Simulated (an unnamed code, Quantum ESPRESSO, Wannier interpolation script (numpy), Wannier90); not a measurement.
**MnRh: anisotropy of the anomalous Hall effect**

The moments of MnRh are set along different axes. Does the Hall vector follow them, and does its size change?

Calculated with the unnamed code; PBE, plane waves, spinors with spin–orbit coupling; Wannier interpolation.

## 1. The starting structure

Symmetry: Pm-3m, No. 221, cubic system. The conventional cell has a = 3.044 Å, b = 3.044 Å, c = 3.044 Å, α = 90.00°, β = 90.00°, γ = 90.00°. Nearest to Mn lie 8 Rh at 2.64 Å. Nearest to Rh lie 8 Mn at 2.64 Å. Farther neighbours are not listed.

The cell is taken from the Crystallography Open Database. 

## 2. SCF on spinors, the unnamed code

Anomalous and spin Hall currents need spin–orbit coupling here, so the states are spinors from the start. The run fixes the density and the energy scale for the windows of the Wannier step. With the coupling on, the direction of the moments lowers the symmetry and decides which components may be finite. A path through the zone is solved too, as a test for the model.

Starting order: parallel moments, majority spin along (0.00, 0.00, 1.00).

input.yaml

```yaml
crystal:
  lattice:
    - [3.044, 0.0, 0.0]
    - [0.0, 3.044, 0.0]
    - [0.0, 0.0, 3.044]
  atoms:
    - { symbol: Mn, position: [0.0, 0.0, 0.0], spin: 3.5, spin_axis: [0.0, 0.0, 1.0] }
    - { symbol: Rh, position: [0.5, 0.5, 0.5] }
kpoints:
  mp_grid: { grid: [7, 7, 7] }
  band_path:
    path:
      - [0.0, 0.0, 0.0]
      - [0.0, 0.5, 0.0]
      - [0.5, 0.5, 0.0]
      - [0.0, 0.0, 0.0]
      - [0.5, 0.5, 0.5]
      - [0.0, 0.5, 0.0]
    npoints: 15
scf:
  occupations: { method: fermi_dirac, width: 0.05 }
  n_extra_bands: 22
  max_iter: 120
hamiltonian:
  xc: pbe
  pseudopotentials: { kind: nc_fr }
magnetization:
  noncollinear: true
  spin_orbit: true
basis:
  ecutwfc: 1040.0
output:
  write_bands: true
  eigenvalues: true
checkpoint:
  write: ck
```

Command:

```
dft run input.yaml --threads 2 --pin off --max-ram 6144MiB --backend cpu --events-out ev --progress --plain --runs-dir out
```

Numbers of over 12 decimals in the logs are rounded to 6 here.

Output:

```text
Warning: basis.ecutwfc = 1040 eV is below the records' recommended 1306.14654 eV, and the density's cutoff is lower with it unless basis.ecutrho_ratio is high enough to keep the records' density cutoff: compare with a run at a higher cutoff
scf.n_extra_bands = 22 over 32 filled bands (N_el = 32.0): the run solves 54 bands
Engine: dft, aarch64-unknown-linux-gnu
Pseudopotentials: kind: nc_fr
[...]
k-point 0: bands = [... 28 lower, 17.3476, 17.3653, 18.6644, 18.7391, 18.8069, 20.2630, 20.2633, 21.1265, ... 18 higher]
  k-point 1: bands = [... 28 lower, 17.1598, 17.4350, 18.2274, 18.3713, 18.5881, 20.0083, 20.3397, 20.6766, ... 18 higher]
  k-point 2: bands = [... 28 lower, 17.3536, 17.3736, 17.5416, 17.6593, 18.1814, 19.3731, 19.9282, 20.0130, ... 18 higher]
  k-point 39: bands = [... 28 lower, 17.5096, 17.5798, 18.1466, 18.1569, 19.1489, 19.1607, 21.2184, 21.2195, ... 18 higher]
[key lines of the parts left out:]
SCF converged after 12 iterations
Magnetization: |M| = 4.0734 μB,  M = (-0.0000, -0.0000, +4.0734) μB
Free energy (F): -6155.165115 eV
Fermi energy:    18.391836 eV
```

Elapsed: 51 s, on 2 threads of Arm Neoverse V2, shared host; peak memory 0.64 GiB.

This step gave:

| Item | Value |
| --- | --- |
| Fermi energy | 18.39 eV |
| magnetization | 4.073 μB |

The run ends ferromagnetic, in the typed pattern.

The cutoff lies under the one recommended for these potentials, to save time; total energies need not be converged at it.

## 3. Wannier functions

Hall sums need up to millions of k-points, far too many to solve directly. Wannier functions carry the Hamiltonian from a coarse mesh to any point. States in the frozen window are kept exactly on the mesh, and the wide outer window gives the s and p orbitals states to project on.

Trial orbitals: Mn 4s, Mn 4p, Mn 3d, Rh 5s, Rh 5p and Rh 4d (36 spinor functions). The windows are counted from the Fermi energy of the run before: outer to 42.6 eV above it, frozen to 3.0 eV.

input.yaml, the sections that differ from step 2:

```yaml
kpoints:
  mp_grid: { grid: [7, 7, 7] }
checkpoint:
  read: ck
  post_process_only: true
output:
  wannier:
    kmesh: [5, 5, 5]
    projections:
      - { species: Mn, l: s, shell: 4 }
      - { species: Mn, l: p, shell: 4 }
      - { species: Mn, l: d, shell: 3 }
      - { species: Rh, l: s, shell: 5 }
      - { species: Rh, l: p, shell: 5 }
      - { species: Rh, l: d, shell: 4 }
    seedname: w
    disentanglement:
      window: [10.52, 61.01]
      frozen_window: [10.52, 21.39]
      conv_tol: 1.0e-07
      mix: 1.0
    minimise: true
    conv_tol: 1.0e-05
    max_iter: 1500
    write_tb: true
    ahc: { kmesh: [15, 15, 15], sigma_tolerance_s_per_cm: 10.0 }
# crystal, scf, hamiltonian, magnetization, basis: as in step 2
```

Output:

```text
[...]
Mn: the file doesn't list 4p, so it is added from the neutral free atom
Rh: the file doesn't list 5p, so it is added from the neutral free atom
[...]
Crystal: 2 atoms, lattice volume = 28.206 Å³
Basis set: ecut = 1040 eV, 2109 PW (Γ)
Bands: 54, of which v1, the nominal top of the filled ones, is band 32 counted from 1 (31 counted from 0)
Symmetry: 8 space group operations + 8 with time reversal
[...]
k-point 2: bands = [... 28 lower, 17.3536, 17.3736, 17.5416, 17.6593, 18.1814, 19.3731, 19.9282, 20.0130, ... 18 higher]
  k-point 39: bands = [... 28 lower, 17.5096, 17.5798, 18.1466, 18.1569, 19.1489, 19.1607, 21.2184, 21.2195, ... 18 higher]
Wannier search: line search 1 of at most 1500: gauge-dependent spread (as the search counts it) 15.8842824 Å², largest recent change 6.8e0 Å² and fall left 5.7e-2 Å² against conv_tol 1.0e-5 Å², 0 stops escaped
[key lines of the parts left out:]
Magnetization: |M| = 4.0734 μB,  M = (-0.0000, +0.0000, +4.0734) μB
Free energy (F): -6155.165115 eV
Fermi energy:    18.391836 eV
```

Elapsed: 5.3 min, on 2 threads; peak memory 1 GiB.

Read from the output:

- gauge-invariant spread: 25.34 Å²
- total spread: 30.93 Å²
- line searches of the spread: 34
- subspace iterations: 48
- mean miss of frozen states between mesh points: 0.002194 eV

The run warns that some states missed the solver's threshold; the test on the path below shows whether that reached the model.

## 4. Sums over the zone

The Berry curvature peaks sharply where spin–orbit coupling splits states near the Fermi energy, so the sum is repeated on finer meshes, and a temperature smooths the occupation step.

A script picks the subspace from the projections, lowers the spread by a short descent, and takes spin and orbital operators from the orthonormalised projections. Pairs of states closer than 0.02 eV are damped in the spin and orbital sums (the key broadening serves the optics alone). Meshes are rounded to multiples of the Wannier mesh, and the results are averaged over the point group, which imposes its zeros and equalities. The tops of the windows are set anew from the energies on the Wannier mesh. Vectors are given as (σ_yz, σ_zx, σ_xy). The axis is that of the majority spin, which the programs print as a positive magnetization (up less down electrons); the magnetic moment of electrons points against their spin, so papers that count along it give the other sign.

berry.in

```
seed = w
model = projections
fermi_energy = 18.39184
temperature = 300
threads = 2
electrons = 16
moments = 0.000 -0.000 3.318  -0.000 -0.000 0.474
meshes = 20 20 20  40 40 40  60 60 60
reduce_mesh = true
outer_window = 10.52 60.69
frozen_window = 10.52 21.39
subspace_iterations = 15
spread_steps = 150
start = atomic
broadening = 0.1
plane = -0.0 -0.5 -0.5  0 1 0  0 0 1
plane_points = 61
node_window = 0.2
node_mesh = 14
tight_binding_limit = true
bands_file = bands.tsv
path = 0 0 0  0 0.5 0  0.5 0.5 0  0 0 0  0.5 0.5 0.5  0 0.5 0
check_window = 1.5
```

Command:

```
python berry.py berry.in
```

Output:

```text
Wannier interpolation of Berry-phase quantities

 bands 84, functions 36, k-points 125 (5 5 5), neighbours 6
 states in the outer window: 63 to 67; frozen: 20 to 23
 subspace: Omega_I = 25.4425 A^2 after 15 iterations; least singular value of the projections 5.69e-02; spread descent 49 steps; share on the trial orbitals 0.9891
 total spread 41.2575 A^2
   n      centre (A)                     spread (A^2)
   1    0.0000    0.0000    0.0000     1.4554
   2    0.0000    0.0000    0.0000     1.4345
   3    0.0000    0.0000    0.0000     1.7258
   4    0.0000    0.0000    0.0000     1.8152
   5    0.0000    0.0000    0.0000     1.7258
   6    0.0000    0.0000    0.0000     1.8152
[...]
sums are averaged over 16 operations of the point group (8 with time reversal)
 Fermi level of the model for 16 electrons at 300 K: 18.4596 eV (+68 meV from the typed one)

 bands on the path within 1.5 eV of the Fermi level: miss against the run's own, r.m.s. 17.8 meV, largest 94 meV (1165 levels)
 model ready after 18 s

 anomalous Hall conductivity at the Fermi level (S/cm)
   mesh            T = 0: yz          zx          xy    |  T: yz          zx          xy       seconds   points summed
   20   20   20          0.0         0.0      -509.9  |         0.0         0.0      -424.0      10.3      8000
   40   40   40          0.0         0.0      -656.0  |         0.0         0.0      -433.7      11.9      9375
   60   60   60          0.0         0.0      -551.0  |         0.0         0.0      -579.3      30.7     24500
 mesh 20 20 20: spin Hall z:xy x:yz y:zx     252.9     741.4     445.9; orbital    2030.7    1824.2    1991.9; Nernst   0.000   0.000   0.797
 mesh 40 40 40: spin Hall z:xy x:yz y:zx     343.6     670.9     611.2; orbital    2027.6    1986.7    1907.1; Nernst   0.000   0.000  -1.838
 mesh 60 60 60: spin Hall z:xy x:yz y:zx     357.1     576.1     525.5; orbital    1953.9    1755.8    1794.0; Nernst   0.000   0.000   0.363
 without the off-diagonal position elements, mesh 40 40 40, at T:         0.0         0.0      -426.3
 largest part removed by the averaging on the shifted mesh 20 20 20 (noise of model and mesh): ahc 36, shc 160, ohc 111

 at the Fermi level, T = 300 K: states below 16.000, density of states 1.594 /eV a cell
 anomalous Nernst conductivity yz zx xy (A/(m K)):     0.000     0.000     0.363
 plasma energies xx yy zz (eV):    5.750    5.750    5.719
 spin moment of the model (muB):    0.000    0.000    4.117
 orbital moment about the atoms (muB):   0.0000   0.0000   0.0306
 spin Hall conductivity ((hbar/e) S/cm); rows current, columns field
   x         0.0        0.0        0.0
             0.0        0.0      576.1
             0.0     -525.5        0.0
   y         0.0        0.0     -576.1
             0.0        0.0        0.0
           525.5        0.0        0.0
   z         0.0      357.1        0.0
          -357.1        0.0        0.0
             0.0        0.0        0.0
 orbital (atom-centred) Hall conductivity ((hbar/e) S/cm); rows current, columns field
   x         0.0        0.0        0.0
             0.0        0.0     1755.8
             0.0    -1794.0        0.0
   y         0.0        0.0    -1755.8
             0.0        0.0        0.0
          1794.0        0.0        0.0
   z         0.0     1953.9        0.0
         -1953.9        0.0        0.0
             0.0        0.0        0.0
[...]
curvature map on 61 x 61 points: largest |Omega| x y z (A^2)        0.0    14530.3     5536.6

 touching points of neighbouring bands within 0.2 eV: 17 found (23 s; the search isn't exhaustive)
    k (fractional)              lower band  E-EF (eV)  Chern number
   0.4999   0.2502   0.5000       15      -0.151 line or unresolved
   0.2502   0.4999  -0.5000       15      -0.151 line or unresolved
  -0.1633   0.1633   0.3732       16      -0.172 line or unresolved
   0.1633  -0.1633   0.3732       16      -0.172 line or unresolved
   0.4403   0.3786   0.0000       14      -0.099 line or unresolved
   0.3786   0.4403   0.0000       14      -0.099 line or unresolved
  -0.1633  -0.1633  -0.3732       16      -0.172 line or unresolved
   0.1633   0.1633  -0.3732       16      -0.172 line or unresolved
  -0.0322   0.5000  -0.4766       13       0.166       -1
   0.5000  -0.0322  -0.4766       13       0.166       -1
  -0.1633  -0.1633   0.3732       16      -0.172 line or unresolved
  -0.1633   0.1633  -0.3732       16      -0.172 line or unresolved
   0.1633  -0.1633  -0.3732       16      -0.172 line or unresolved
   0.3076   0.4435   0.0000       15      -0.064 line or unresolved
   0.4435   0.3076   0.0000       15      -0.064 line or unresolved
   0.4551  -0.2193   0.0000       16      -0.020 line or unresolved
  -0.2193   0.4551   0.0000       16      -0.020 line or unresolved

 done after 108 s
```

The job ended after 1.8 min (2 threads; peak memory 0.57 GiB; 2.9 min of CPU time).

Counting electrons on the dense mesh moves the Fermi energy by +68 meV from the typed one; the mesh and smearing of the self-consistent run and the miss of the model all enter. All sums of the script use the moved value.

The model follows the run's bands within 1.5 eV of the Fermi energy to 18 meV r.m.s. and 94 meV at worst, inside the 50 and 400 meV that were set as limits.

On the meshes from coarse to fine the Hall conductivity along the spin axis at 300 K reads -424, -434 and -579 S/cm. The last step changes it by about 25 %, so the sum is not converged.

On the meshes from coarse to fine the spin Hall component z:xy at 300 K reads 253, 344 and 357 (hbar/e) S/cm. The last step changes it by about 4 %.

T = 300 K, mesh [60, 60, 60]. Anomalous Hall conductivity, xy against shift of the Fermi energy, zero at the neutral filling:

```tsv
shift of the Fermi energy (eV)	anomalous Hall conductivity, xy (S/cm)
-1.50	1474
-1.40	1614
-1.35	1413
-1.25	257
-1.20	-199
-1.10	-572
-1.00	-1138
-0.95	-1478
-0.85	-1353
-0.75	-583
-0.70	-271
-0.60	134
-0.55	214
-0.45	34.9
-0.35	-192
-0.30	-107
-0.20	-319
-0.10	-630
-0.05	-585
0.00	-579
0.05	-636
0.10	-695
0.20	-708
0.30	-830
0.35	-808
0.45	-466
0.55	-429
0.60	-470
0.70	-551
0.75	-622
0.85	-634
0.95	-479
1.00	-523
1.10	-478
1.20	-292
1.25	-375
1.35	-530
1.40	-561
1.50	-208
```

T = 300 K, mesh [60, 60, 60]. Spin Hall conductivity, z:xy against shift of the Fermi energy, zero at the neutral filling:

shift of the Fermi energy (eV), spin Hall conductivity, z:xy ((hbar/e) S/cm) and a bar from the least value:
```
    -1.50         76 ###
    -1.40        122 #####
    -1.35         -8 
    -1.25         73 ###
    -1.20        392 ##############
    -1.10        565 ####################
    -1.00        792 ###########################
    -0.95        872 ##############################
    -0.85        684 ########################
    -0.75        320 ###########
    -0.70        177 ######
    -0.60         27 #
    -0.55         29 ##
    -0.45         86 ###
    -0.35        134 #####
    -0.30        195 #######
    -0.20        338 ############
    -0.10        388 ##############
    -0.05        364 #############
     0.00        357 #############
     0.05        376 #############
     0.10        378 #############
     0.20        366 #############
     0.30        358 #############
     0.35        324 ###########
     0.45        269 ##########
     0.55        152 ######
     0.60         86 ###
     0.70         21 #
     0.75         -1 
     0.85         32 ##
     0.95        142 #####
     1.00        121 #####
     1.10         34 ##
     1.20        -15 
     1.25          5 #
     1.35        148 ######
     1.40        225 ########
     1.50        299 ###########
```

## 5. The state with spin–orbit coupling, the unnamed code

The moments are set along another axis, and the chain is run anew.

Starting order: parallel moments, majority spin along (0.58, 0.58, 0.58).

input.yaml, the sections that differ from step 3:

```yaml
crystal:
  lattice:
    - [3.044, 0.0, 0.0]
    - [0.0, 3.044, 0.0]
    - [0.0, 0.0, 3.044]
  atoms:
    - { symbol: Mn, position: [0.0, 0.0, 0.0], spin: 3.5, spin_axis: [0.57735027, 0.57735027, 0.57735027] }
    - { symbol: Rh, position: [0.5, 0.5, 0.5] }
kpoints:
  mp_grid: { grid: [7, 7, 7] }
  band_path:
    path:
      - [0.0, 0.0, 0.0]
      - [0.0, 0.5, 0.0]
      - [0.5, 0.5, 0.0]
      - [0.0, 0.0, 0.0]
      - [0.5, 0.5, 0.5]
      - [0.0, 0.5, 0.0]
    npoints: 15
output:
  write_bands: true
  eigenvalues: true
checkpoint:
  write: ck
# scf, hamiltonian, magnetization, basis: as in step 3
```

Command:

```
dft run input.yaml --threads 2 --pin off --max-ram 6144MiB --backend cpu --events-out ev --progress --plain --runs-dir out
```

Output:

```text
[...]
Crystal: 2 atoms, lattice volume = 28.206 Å³
Basis set: ecut = 1040 eV, 2109 PW (Γ)
Bands: 54, of which v1, the nominal top of the filled ones, is band 32 counted from 1 (31 counted from 0)
Symmetry: 6 space group operations + 6 with time reversal
[...]
k-points: 44 of 343 (time reversal used)
[...]
k-point 0: bands = [... 28 lower, 17.3521, 17.3587, 18.6659, 18.7364, 18.8080, 20.2631, 20.2631, 21.1266, ... 18 higher]
  k-point 1: bands = [... 28 lower, 17.2241, 17.4270, 18.2544, 18.3363, 18.5967, 20.0083, 20.3397, 20.6944, ... 18 higher]
  k-point 2: bands = [... 28 lower, 17.3709, 17.3930, 17.5128, 17.6614, 18.1833, 19.3729, 19.9462, 19.9951, ... 18 higher]
  k-point 43: bands = [... 28 lower, 17.5017, 17.5823, 18.1485, 18.1545, 19.1516, 19.1584, 21.2186, 21.2192, ... 18 higher]
[key lines of the parts left out:]
SCF converged after 12 iterations
Magnetization: |M| = 4.0733 μB,  M = (+2.3517, +2.3517, +2.3517) μB
Free energy (F): -6155.165101 eV
Fermi energy:    18.391763 eV
```

Elapsed: 51 s, on 2 threads; peak memory 0.64 GiB.

Read from the output:

```
Fermi energy  : 18.39 eV
magnetization : 4.073 μB
```

The run ends ferromagnetic, in the typed pattern.

## 6. Overlaps and projections

The Wannier step is made anew for this run.

Trial orbitals: Mn 4s, Mn 4p, Mn 3d, Rh 5s, Rh 5p and Rh 4d (36 spinor functions). The windows are counted from the Fermi energy of the run before: outer to 42.6 eV above it, frozen to 3.0 eV.

input.yaml, the sections that differ from step 5:

```yaml
kpoints:
  mp_grid: { grid: [7, 7, 7] }
checkpoint:
  read: ck
  post_process_only: true
output:
  wannier:
    kmesh: [5, 5, 5]
    projections:
      - { species: Mn, l: s, shell: 4 }
      - { species: Mn, l: p, shell: 4 }
      - { species: Mn, l: d, shell: 3 }
      - { species: Rh, l: s, shell: 5 }
      - { species: Rh, l: p, shell: 5 }
      - { species: Rh, l: d, shell: 4 }
    seedname: w
    disentanglement:
      window: [10.52, 61.01]
      frozen_window: [10.52, 21.39]
      conv_tol: 1.0e-07
      mix: 1.0
    minimise: true
    conv_tol: 1.0e-05
    max_iter: 1500
    write_tb: true
    ahc: { kmesh: [15, 15, 15], sigma_tolerance_s_per_cm: 50.0 }
# crystal, scf, hamiltonian, magnetization, basis: as in step 5
```

Output:

```text
[...]
Mn: the file doesn't list 4p, so it is added from the neutral free atom
Rh: the file doesn't list 5p, so it is added from the neutral free atom
[...]
Crystal: 2 atoms, lattice volume = 28.206 Å³
Basis set: ecut = 1040 eV, 2109 PW (Γ)
Bands: 54, of which v1, the nominal top of the filled ones, is band 32 counted from 1 (31 counted from 0)
Symmetry: 6 space group operations + 6 with time reversal
[...]
k-point 0: bands = [... 28 lower, 17.3521, 17.3587, 18.6659, 18.7364, 18.8080, 20.2631, 20.2631, 21.1266, ... 18 higher]
  k-point 1: bands = [... 28 lower, 17.2241, 17.4270, 18.2544, 18.3363, 18.5967, 20.0083, 20.3397, 20.6944, ... 18 higher]
  k-point 2: bands = [... 28 lower, 17.3709, 17.3930, 17.5128, 17.6614, 18.1833, 19.3729, 19.9462, 19.9951, ... 18 higher]
  k-point 43: bands = [... 28 lower, 17.5017, 17.5823, 18.1485, 18.1545, 19.1516, 19.1584, 21.2186, 21.2192, ... 18 higher]
[...]
[key lines of the parts left out:]
Magnetization: |M| = 4.0733 μB,  M = (+2.3517, +2.3517, +2.3517) μB
Free energy (F): -6155.165101 eV
Fermi energy:    18.391763 eV
```

The job ended after 2.1 min (2 threads; peak memory 1 GiB).

Read from the output:

```
gauge-invariant spread                         : 25.34 Å²
total spread                                   : 30.93 Å²
line searches of the spread                    : 33
subspace iterations                            : 48
mean miss of frozen states between mesh points : 0.002194 eV
```

The run warns that some states missed the solver's threshold; the test on the path below shows whether that reached the model.

(Part 1 of 2 ends here.)

[Logs and program files are shortened in this print: banners, set-up blocks, solver, clock and traceback lines can be left out without a mark of their own.]

[Logs are printed without paths, hosts, clocks, repeated set-up lines and the standing remarks that a program may print on its own settings, such as how far it seeks lower states.]

[Hosts, paths, dates, database ids (printed as entryN), source tags and the programs' standing remarks are cut or masked in the printed files.]

[Where a cell is said to come from a database of computed structures, the database is the Materials Project.]

[Lattice constants of own cells that a recipe calls measured were typed without a cited source.]

[This study's Quantum ESPRESSO runs used version 7.5.]
